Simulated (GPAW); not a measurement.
## Core-hole calculation of the Se K edge in TiSe2 (P-3m1)

Aim: the near-edge shape at the Se K edge of TiSe2 (P-3m1), and what the core hole does to it.

Calculated with GPAW 26.7.0; X-ray absorption from dipole matrix elements to empty bands, plane-wave PAW PBE.

### Step 1. Set-up

The structure is trigonal, space group P-3m1 (No. 164). Conventional cell: a = 3.536 Å, b = 3.536 Å, c = 6.004 Å, α = 90.00°, β = 90.00°, γ = 120.00°. Nearest to Se lie 3 Ti at 2.55 Å. Nearest to Ti lie 6 Se at 2.55 Å. Farther neighbours and most contacts between anions are not listed.

Structure file:

```cif
data_structure
_symmetry_space_group_name_H-M 'P 1'
_symmetry_Int_Tables_number 1
_cell_length_a 3.5360
_cell_length_b 3.5360
_cell_length_c 6.0040
_cell_angle_alpha 90.000
_cell_angle_beta 90.000
_cell_angle_gamma 120.000
_cell_volume 65.01
loop_
_atom_site_label
_atom_site_type_symbol
_atom_site_fract_x
_atom_site_fract_y
_atom_site_fract_z
_atom_site_occupancy
Se1 Se 0.66667 0.33333 0.74480 1
Se2 Se 0.33333 0.66667 0.25520 1
Ti3 Ti 0.00000 0.00000 0.00000 1
```

### Step 2. The field without a hole

A plain self-consistent run shows whether there is a gap, which decides the set-up of the core-hole run.

scf.py reads:

```python
import numpy as np
from ase import Atoms
from ase.parallel import parprint, paropen
from gpaw import GPAW, PW, FermiDirac, Mixer, MixerDif, setup_paths
from gpaw.test import gen
setup_paths.insert(0, '.')
gen('Se', name='nch1s', xcname='PBE', corehole=(1, 0, 0), write_xml=True)
from gpaw.mpi import world
world.barrier()

atoms = Atoms('Se2Ti',
    cell=[[3.536, 0, 0],
     [-1.768, 3.06226583, 0],
     [0, 0, 6.004]],
    scaled_positions=[[0.66666667, 0.33333333, 0.7448],
     [0.33333333, 0.66666667, 0.2552],
     [0, 0, 0]],
    pbc=True)
atoms.calc = calc = GPAW(legacy_gpaw=True, mode=PW(430), xc='PBE', setups={0: 'nch1s'},
    kpts={'size': (8, 8, 4), 'gamma': True}, occupations=FermiDirac(0.05),
    charge=0, mixer=Mixer(0.1, 5, 50), maxiter=150,
    convergence={'density': 0.0001}, txt='scf.txt')
energy = atoms.get_potential_energy() + calc.get_reference_energy()
ef = calc.get_fermi_level()
out = dict(energy=energy, fermi=ef, forces=atoms.get_forces().tolist())
parprint(f'all-electron energy {energy:.4f} eV, Fermi level {ef:.4f} eV')
ev = np.array([[calc.get_eigenvalues(k, s) for k in range(len(calc.get_ibz_k_points()))] for s in range(calc.get_number_of_spins())])
out['homo'], out['lumo'], out['counts'] = ev[ev < ef].max(), ev[ev > ef].min(), sorted(set((ev < ef).sum((0, 2)).tolist()))
out['filled'] = (ev[:, 0] < ef).sum(1).tolist()
import json
with paropen('out.json', 'w') as f:
    json.dump(out, f)
```

Launch:

```console
$ OMP_NUM_THREADS=1 mpirun -n 4 gpaw python scf.py
```

Numbers of over 12 decimals in the logs are rounded to 6 here.

The log of the run:

```text
Input parameters:
  convergence: {density: 0.0001}
  kpts: {gamma: True,
         size: (8, 8, 4)}
  maxiter: 150
  mixer: {backend: pulay,
          beta: 0.1,
          method: separate,
          nmaxold: 5,
          weight: 50}
  mode: {ecut: 430.0,
         name: pw}
  occupations: {fixmagmom: False,
                name: fermi-dirac,
                width: 0.05}
  setups: {0: nch1s}
  xc: PBE

Initialize ...

[... PAW data sets ...]

Reference energy: -155431.079389  # eV

Spin-paired calculation

[... convergence settings ...]
Symmetries present (total): 4
  [... symmetry matrices ...]

256 k-points: 8 x 8 x 4 Monkhorst-Pack grid + [1/16,1/16,1/8]
50 k-points in the irreducible part of the Brillouin zone
       k-points in crystal coordinates                weights
   0:     0.00000000    0.00000000    0.00000000          1/256
   1:     0.00000000    0.00000000    0.25000000          2/256
   2:     0.00000000    0.00000000    0.50000000          1/256
   3:     0.12500000    0.00000000   -0.25000000          6/256
   4:     0.12500000    0.00000000    0.00000000          6/256
   5:     0.12500000    0.00000000    0.25000000          6/256
   6:     0.12500000    0.00000000    0.50000000          6/256
   7:     0.12500000    0.12500000    0.00000000          6/256
   8:     0.12500000    0.12500000    0.25000000          8/256
   9:     0.12500000    0.12500000    0.50000000          6/256
          ...
  49:     0.50000000    0.50000000    0.50000000          3/256

Wave functions: Plane wave expansion
  Cutoff energy: 430.000 eV
  Number of coefficients (min, max): 1287, 1335
  Pulay-stress correction: 0.000000 eV/Ang^3 (de/decut=0.000000)
  Using FFTW library
  Wavefunction extrapolation:
    Improved wavefunction reuse through dual PAW basis

Occupation numbers: Fermi-Dirac:
  width: 0.0500  # eV

Eigensolver
   Davidson(niter=2)

Densities:
  Coarse grid: 18*18*30 grid
  Fine grid: 36*36*60 grid
  Total Charge: 0.000000

Density mixing:
  Method: separate
  Backend: pulay
  Linear mixing parameter: 0.1
  old densities: 5
  Width of damping distribution: 1.1
  Damping of long wavelength oscillations: 50

[... Hamiltonian set-up ...]
Number of atoms: 3
Number of atomic orbitals: 21
Number of bands in calculation: 19
Number of valence electrons: 24
Bands to converge: occupied

... initialized

Initializing position-dependent things.

Density initialized from atomic densities
Creating initial wave functions:
  19 bands from LCAO basis set

            Se

         Se

       Ti

Atomic positions and initial magnetic moments

Positions:
   0 Se     1.768000    1.020755    4.471779    ( 0.0000,  0.0000,  0.0000)
   1 Se    -0.000000    2.041511    1.532221    ( 0.0000,  0.0000,  0.0000)
   2 Ti     0.000000    0.000000    0.000000    ( 0.0000,  0.0000,  0.0000)

Unit cell:
           periodic     x           y           z      points  spacing
  1. axis:    yes    3.536000    0.000000    0.000000    18     0.1701
  2. axis:    yes   -1.768000    3.062266    0.000000    18     0.1701
  3. axis:    yes    0.000000    0.000000    6.004000    30     0.2001

  Lengths:   3.536000   3.536000   6.004000
  Angles:   90.000000  90.000000 120.000000

Effective grid spacing dv^(1/3) = 0.1884

iter:   1   -17.305417
iter:   2   -17.101080   -2.04  -1.21
iter:   3   -16.990194   -2.46  -1.30
iter:   4   -16.936970   -2.17  -1.40
iter:   5   -16.999255   -2.18  -1.66
iter:   6   -16.948807   -2.43  -1.87
iter:   7   -16.949036   -3.75  -2.77
iter:   8   -16.948864c  -4.17  -2.82
iter:   9   -16.948640c  -4.89  -3.01
iter:  10   -16.948595c  -5.29  -3.40
iter:  11   -16.948583c  -6.42  -3.74
iter:  12   -16.948568c  -6.57  -3.82
iter:  13   -16.948571c  -7.18  -4.15c
iter:  14   -16.948571c  -7.83c -4.55c

Converged after 14 iterations.

Dipole moment: (0.000000, -0.000000, 0.000000) |e|*Ang

Energy contributions relative to reference atoms: (reference = -155431.079389)

Kinetic:        +25.179661
Potential:      -26.063575
External:        +0.000000
XC:             -15.971430
Entropy (-ST):   -0.008247
Local:           -0.089104
SIC:             +0.000000
--------------------------
Free energy:    -16.952695
Extrapolated:   -16.948571

Showing only first 2 kpts
 Kpt  Band  Eigenvalues  Occupancy
  0    10      6.78864    0.00044
  0    11      6.80245    0.00034
  0    12      6.82610    0.00021
  0    13      6.83010    0.00019

  1    10      6.67450    0.00433
  1    11      6.71043    0.00211
  1    12      6.79876    0.00036
  1    13      6.82504    0.00021

Fermi level: 6.36780

No gap
No difference between direct/indirect transitions

Forces in eV/Ang:
  0 Se    0.00000    0.01969   -0.10504
  1 Se    0.00000   -0.01969    0.10504
  2 Ti    0.00000    0.00000    0.00000
Scalar-relativistic atomic PBE calculation for Se (Selenium, Z=34)
Core hole in 1s state (1s occupation: 2.0)
600 radial gridpoints.
|------------------------------------------------|
|------------------------------------------------|
[... the atom generator's iteration count ...]

Energy contributions:
-------------------------
Kinetic:    +2477.789467
XC:           -87.790224
Potential:  -4819.259293
-------------------------
Total:      -2429.260050

state      eigenvalue         ekin         rmax
-----------------------------------------------
1s^2.0 :  -459.242753   587.200225        0.029
2s^2.0 :   -59.035804   114.329805        0.165
2p^6.0 :   -51.951958   111.151680        0.132
3s^2.0 :    -7.842399    26.895981        0.502
3p^6.0 :    -5.622421    24.303443        0.500
3d^10.0:    -1.952373    19.200755        0.453
4s^2.0 :    -0.634914     3.625453        1.511
4p^4.0 :    -0.239319     2.237064        1.809
-----------------------------------------------
(units: Bohr and Hartree)

Generating PAW setup
Kinetic energy of the core from tauc = 2492.234148
Cutoffs:
rc(s)=1.600
rc(p)=1.900
rc(d)=1.600
rc(vbar)=1.440
rc(comp)=1.600
rc(nct)=1.900

Kinetic energy of the core states: 2461.590304
Charge: 0.0
Core electrons: 28.0
Valence electrons: 6.0
Pseudo-core charge: 1.078259
Shape function alpha=3.906
Pseudo-electron charge 7.368440
state    eigenvalue         norm
--------------------------------
4s(2) :    -0.634914     1.091049
*s    :     0.365086
4p(4) :    -0.239319     1.027021
*p    :     0.760681
*d    :     0.000000
--------------------------------

Diagonalizing with gridspacing h=0.050

state   all-electron     PAW
-------------------------------
4s:      -0.634914    -0.635422
4p:      -0.239319    -0.239692
*d:                    0.039336
*f:                    0.072876
-------------------------------
all-electron energy -155448.0280 eV, Fermi level 6.3678 eV
```

Run time: 8.7 s. Hardware: 4 MPI ranks of Arm Neoverse V2, shared host; peak memory 0.17 GiB; 34 s of CPU time.

The mesh shows no gap, so the system is treated as a metal and the core electron is put at the Fermi level (neutral cell).

### Step 3. Spectrum without a core hole, Se atom 1

This cheap baseline ignores the attraction of the hole: it shows the absorber's empty states as they are in the ground state. The data set with a hole of occupation 0 only carries the core orbital.

The absorber has 3 Ti at 2.55 Å (pyramidal, site symmetry 3m).

xas.py reads:

```python
import numpy as np
from ase import Atoms
from ase.parallel import parprint, paropen
from gpaw import GPAW, PW, FermiDirac, Mixer, MixerDif, setup_paths
from gpaw.test import gen
setup_paths.insert(0, '.')
gen('Se', name='nch1s', xcname='PBE', corehole=(1, 0, 0), write_xml=True)
from gpaw.mpi import world
world.barrier()

atoms = Atoms('Se2Ti',
    cell=[[3.536, 0, 0],
     [-1.768, 3.06226583, 0],
     [0, 0, 6.004]],
    scaled_positions=[[0.66666667, 0.33333333, 0.7448],
     [0.33333333, 0.66666667, 0.2552],
     [0, 0, 0]],
    pbc=True)
atoms.calc = calc = GPAW(legacy_gpaw=True, mode=PW(430), xc='PBE', setups={0: 'nch1s'},
    kpts={'size': (11, 11, 6), 'gamma': True}, occupations=FermiDirac(0.1),
    charge=0, mixer=Mixer(0.1, 5, 50), maxiter=150,
    convergence={'density': 0.0001}, txt='scf.txt')
energy = atoms.get_potential_energy() + calc.get_reference_energy()
ef = calc.get_fermi_level()
out = dict(energy=energy, fermi=ef, forces=atoms.get_forces().tolist())
parprint(f'all-electron energy {energy:.4f} eV, Fermi level {ef:.4f} eV')
ev = np.array([[calc.get_eigenvalues(k, s) for k in range(len(calc.get_ibz_k_points()))] for s in range(calc.get_number_of_spins())])
out['homo'], out['lumo'], out['counts'] = ev[ev < ef].max(), ev[ev > ef].min(), sorted(set((ev < ef).sum((0, 2)).tolist()))
out['filled'] = (ev[:, 0] < ef).sum(1).tolist()

from ase.units import Ha
from gpaw.xas import dipole_matrix_elements
nb = int(calc.get_number_of_electrons() / 2) + 47
top, nb = nb, nb + 8 + nb // 12
nscf = calc.fixed_density(kpts={'size': (6, 6, 3), 'gamma': True}, nbands=nb,
    convergence={'bands': top, 'eigenstates': 1e-5}, maxiter=60, txt='nscf.txt')
cell = atoms.cell.array
ops = [cell.T @ U.T @ np.linalg.inv(cell.T) for U in nscf.wfs.kd.symmetry.op_scc]
E = np.arange(-25, 34, 0.1)
fwhm = np.interp(E, [4, 25], [2.33, 3.5])
Y, X, zero, highest = 0, 0, 1e9, 1e9
for spin in range(nscf.get_number_of_spins()):
    wfs = nscf.wfs
    A = dipole_matrix_elements(wfs.setups[0])
    eps = np.zeros((wfs.kd.nibzkpts, nb))
    d = np.zeros((3, A.shape[1], wfs.kd.nibzkpts, nb), complex)
    for kpt in wfs.kpt_u:
        if kpt.s == spin and 0 in kpt.P_ani:
            eps[kpt.k] = kpt.eps_n * Ha
            d[:, :, kpt.k] = (kpt.weight * wfs.nspins / 2) ** 0.5 * np.inner(A, kpt.P_ani[0])
    world.sum(eps)
    world.sum(d)
    T = np.einsum('amkn,bmkn->abkn', d, d.conj()).real
    T = sum(np.einsum('ai,ijkn,bj->abkn', R, T, R) for R in ops) / len(ops)
    empty = eps > ef
    zero, highest = min(zero, eps[empty].min()), min(highest, eps[:, top - 1].min())
    lines = [(eps, T, empty)] if spin == 0 else lines + [(eps, T, empty)]
for eps, T, empty in lines:
    f = np.einsum('aakn->akn', T).reshape(3, -1)
    x = eps.ravel() - zero
    w = np.interp(x, E, fwhm) / 2.35482
    g = np.exp(-0.5 * ((E[:, None] - x) / w) ** 2) / (w * (2 * np.pi) ** 0.5)
    Y = Y + (f * empty.ravel()) @ g.T
    X = X + (f * ~empty.ravel()) @ g.T
out.update(E=E.round(2).tolist(), xas=Y.tolist(), xes=X.tolist(), zero=zero, valid=highest - zero, nk=len(eps), nb=nb)
for i in range(0, len(E), 10):
    parprint(f'{E[i]:7.2f}', *(f'{v:10.3e}' for v in Y[:, i]))
import json
with paropen('out.json', 'w') as f:
    json.dump(out, f)
```

Launch:

```console
$ OMP_NUM_THREADS=1 mpirun -n 4 gpaw python xas.py
```

The log of the run:

```text
Input parameters:
  convergence: {density: 0.0001}
  kpts: {gamma: True,
         size: (11, 11, 6)}
  maxiter: 150
  mixer: {backend: pulay,
          beta: 0.1,
          method: separate,
          nmaxold: 5,
          weight: 50}
  mode: {ecut: 430.0,
         name: pw}
  occupations: {fixmagmom: False,
                name: fermi-dirac,
                width: 0.1}
  setups: {0: nch1s}
  xc: PBE

Initialize ...

[...]
*p    :     0.760681
*d    :     0.000000
--------------------------------

Diagonalizing with gridspacing h=0.050

state   all-electron     PAW
-------------------------------
4s:      -0.634914    -0.635422
4p:      -0.239319    -0.239692
*d:                    0.039336
*f:                    0.072876
-------------------------------
all-electron energy -155448.0323 eV, Fermi level 6.3144 eV
[...]
32.00  1.006e-07  9.916e-08  1.071e-07
  33.00  9.030e-08  9.524e-08  1.121e-07
[key lines of the parts left out:]
Converged after 15 iterations.
Dipole moment: (0.000000, -0.000000, 0.000000) |e|*Ang
Free energy:    -16.966850
Fermi level: 6.31445
```

Run time: 26 s. Hardware: 4 MPI ranks; peak memory 0.23 GiB; 1.7 min of CPU time.

The Se K spectrum, Se atom 1, no core hole (energy from the lowest empty level; intensity scaled to a mean of 1 over the first 20 eV; polarised curves are means over the symmetry-equivalent atoms):

| E (eV) | isotropic | ε ⊥ c | ε ∥ c |
| --- | --- | --- | --- |
| -2.0 | 0.02 | 0.02 | 0.03 |
| -1.5 | 0.07 | 0.06 | 0.07 |
| -1.0 | 0.17 | 0.16 | 0.17 |
| -0.5 | 0.34 | 0.35 | 0.34 |
| 0.0 | 0.59 | 0.61 | 0.54 |
| 0.5 | 0.85 | 0.90 | 0.74 |
| 1.0 | 1.08 | 1.17 | 0.89 |
| 1.5 | 1.24 | 1.36 | 1.00 |
| 2.0 | 1.37 | 1.51 | 1.11 |
| 2.5 | 1.47 | 1.59 | 1.24 |
| 3.0 | 1.48 | 1.57 | 1.31 |
| 3.5 | 1.31 | 1.35 | 1.24 |
| 4.0 | 0.99 | 0.99 | 1.00 |
| 4.5 | 0.63 | 0.61 | 0.69 |
| 5.0 | 0.38 | 0.34 | 0.46 |
| 5.5 | 0.29 | 0.24 | 0.40 |
| 6.0 | 0.34 | 0.27 | 0.48 |
| 6.5 | 0.49 | 0.41 | 0.65 |
| 7.0 | 0.68 | 0.60 | 0.84 |
| 7.5 | 0.86 | 0.80 | 1.00 |
| 8.0 | 1.02 | 0.97 | 1.11 |
| 8.5 | 1.12 | 1.10 | 1.16 |
| 9.0 | 1.18 | 1.17 | 1.20 |
| 9.5 | 1.21 | 1.20 | 1.22 |
| 10.0 | 1.24 | 1.24 | 1.25 |
| 10.5 | 1.29 | 1.29 | 1.29 |
| 11.0 | 1.33 | 1.34 | 1.31 |
| 11.5 | 1.36 | 1.38 | 1.30 |
| 12.0 | 1.35 | 1.40 | 1.26 |
| 12.5 | 1.31 | 1.38 | 1.17 |
| 13.0 | 1.24 | 1.32 | 1.07 |
| 13.5 | 1.14 | 1.22 | 0.97 |
| 14.0 | 1.04 | 1.10 | 0.91 |
| 14.5 | 0.95 | 0.98 | 0.89 |
| 15.0 | 0.89 | 0.89 | 0.91 |
| 15.5 | 0.88 | 0.84 | 0.94 |
| 16.0 | 0.88 | 0.84 | 0.97 |
| 16.5 | 0.90 | 0.86 | 0.98 |
| 17.0 | 0.92 | 0.89 | 0.96 |
| 17.5 | 0.92 | 0.91 | 0.93 |
| 18.0 | 0.91 | 0.93 | 0.88 |
| 18.5 | 0.89 | 0.92 | 0.84 |
| 19.0 | 0.87 | 0.90 | 0.81 |
| 19.5 | 0.84 | 0.86 | 0.81 |
| 20.0 | 0.82 | 0.81 | 0.82 |
| 20.5 | 0.79 | 0.77 | 0.84 |
| 21.0 | 0.79 | 0.75 | 0.87 |
| 21.5 | 0.80 | 0.75 | 0.88 |
| 22.0 | 0.83 | 0.79 | 0.89 |
| 22.5 | 0.86 | 0.86 | 0.88 |
| 23.0 | 0.90 | 0.93 | 0.86 |
| 23.5 | 0.94 | 0.99 | 0.83 |
| 24.0 | 0.95 | 1.02 | 0.82 |
| 24.5 | 0.95 | 1.01 | 0.82 |
| 25.0 | 0.93 | 0.98 | 0.83 |
| 25.5 | 0.90 | 0.92 | 0.85 |
| 26.0 | 0.86 | 0.86 | 0.87 |
| 26.5 | 0.83 | 0.80 | 0.89 |
| 27.0 | 0.81 | 0.76 | 0.90 |
| 27.5 | 0.81 | 0.75 | 0.92 |
| 28.0 | 0.83 | 0.77 | 0.93 |
| 28.5 | 0.87 | 0.83 | 0.95 |
| 29.0 | 0.92 | 0.90 | 0.97 |
| 29.5 | 0.98 | 0.98 | 0.99 |
| 30.0 | 1.03 | 1.04 | 1.01 |
| 30.5 | 1.06 | 1.08 | 1.04 |
| 31.0 | 1.08 | 1.09 | 1.06 |
| 31.5 | 1.08 | 1.08 | 1.09 |
| 32.0 | 1.07 | 1.05 | 1.12 |

Main maxima below 30 eV (height): 2.8 eV (1.50), 11.6 eV (1.36), 17.4 eV (0.92) and 24.2 eV (0.95). A K edge sees empty p states; the first features are Se p mixed into the empty d states of the Ti neighbours, and the broad ones above probably into the cations' higher empty bands.

The same matrix elements for filled bands give the Se K emission of Se atom 1 (ground-state approximation; energy from the lowest empty level, largest value 1):

```csv
E (eV),emission
-24.00,0.00
-23.25,0.00
-22.50,0.00
-21.75,0.00
-21.00,0.00
-20.25,0.00
-19.50,0.00
-18.75,0.00
-18.00,0.00
-17.25,0.00
-16.50,0.00
-15.75,0.00
-15.00,0.00
-14.25,0.00
-13.50,0.00
-12.75,0.00
-12.00,0.00
-11.25,0.00
-10.50,0.00
-9.75,0.00
-9.00,0.00
-8.25,0.00
-7.50,0.01
-6.75,0.03
-6.00,0.12
-5.25,0.30
-4.50,0.53
-3.75,0.74
-3.00,0.92
-2.25,1.00
-1.50,0.85
-0.75,0.55
0.00,0.26
0.75,0.09
1.50,0.02
2.25,0.00
3.00,0.00
```

Emission maxima: -2.4 eV (1.00).

### Step 4. Supercell without a hole, the energy reference

The photon energy needs a difference of total energies, so the cell and mesh of the coming hole run are first run without a hole.

scf.py: that of step 2 with these lines changed.

```diff
@@ -10,12 +10,21 @@
 
-atoms = Atoms('Se2Ti',
-    cell=[[3.536, 0, 0],
-     [-1.768, 3.06226583, 0],
-     [0, 0, 6.004]],
-    scaled_positions=[[0.66666667, 0.33333333, 0.7448],
-     [0.33333333, 0.66666667, 0.2552],
-     [0, 0, 0]],
+atoms = Atoms('Se8Ti4',
+    cell=[[-1.768, -3.06226583, -6.004],
+     [1.768, 3.06226583, -6.004],
+     [7.072, 0, 0]],
+    scaled_positions=[[0.46093333, 0.79426667, 0.16666667],
+     [0.96093333, 0.29426667, 0.16666667],
+     [0.46093333, 0.79426667, 0.66666667],
+     [0.96093333, 0.29426667, 0.66666667],
+     [0.53906667, 0.20573333, 0.83333333],
+     [0.03906667, 0.70573333, 0.83333333],
+     [0.53906667, 0.20573333, 0.33333333],
+     [0.03906667, 0.70573333, 0.33333333],
+     [0, 0, 0],
+     [0.5, 0.5, 0],
+     [0, 0, 0.5],
+     [0.5, 0.5, 0.5]],
     pbc=True)
 atoms.calc = calc = GPAW(legacy_gpaw=True, mode=PW(430), xc='PBE', setups={0: 'nch1s'},
-    kpts={'size': (8, 8, 4), 'gamma': True}, occupations=FermiDirac(0.05),
+    kpts={'size': (3, 3, 3), 'gamma': True}, occupations=FermiDirac(0.1),
     charge=0, mixer=Mixer(0.1, 5, 50), maxiter=150,
```

Launch:

```console
$ OMP_NUM_THREADS=1 mpirun -n 4 gpaw python scf.py
```

The log of the run:

```text
Input parameters:
  convergence: {density: 0.0001}
  kpts: {gamma: True,
         size: (3, 3, 3)}
  maxiter: 150
  mixer: {backend: pulay,
          beta: 0.1,
          method: separate,
          nmaxold: 5,
          weight: 50}
  mode: {ecut: 430.0,
         name: pw}
  occupations: {fixmagmom: False,
                name: fermi-dirac,
                width: 0.1}
  setups: {0: nch1s}
  xc: PBE

Initialize ...

[...]
4s(2) :    -0.634914     1.091049
*s    :     0.365086
4p(4) :    -0.239319     1.027021
*p    :     0.760681
*d    :     0.000000
--------------------------------

Diagonalizing with gridspacing h=0.050

state   all-electron     PAW
-------------------------------
4s:      -0.634914    -0.635422
4p:      -0.239319    -0.239692
*d:                    0.039336
*f:                    0.072876
-------------------------------
all-electron energy -621792.0289 eV, Fermi level 6.3254 eV
[key lines of the parts left out:]
Converged after 15 iterations.
Dipole moment: (-0.000000, 0.000000, -0.000000) |e|*Ang
Free energy:    -67.778565
Fermi level: 6.32537
```

Wall time 40 s (4 MPI ranks); peak memory 0.31 GiB.

Reference energy: -621792.029 eV with the cores included.

[end of part 1 of 3]

[Banner, clock and machine lines of the logs are left out without a mark of their own.]

[Logs are printed without paths, hosts, clocks, repeated set-up lines and the standing remarks that a program may print on its own settings, such as how far it seeks lower states.]

[Hosts, paths, dates, database ids (printed as entryN), source tags and the programs' standing remarks are cut or masked in the printed files.]

[Lists of maxima count a maximum above −3 eV only where it reaches 4 % of the highest in the window and stands out from its surroundings by 2 % of it (1.5 % where it reaches 55 %); shoulders and weaker maxima are passed over, and of the rest the first, up to two pre-edge ones and the few strongest are named.]
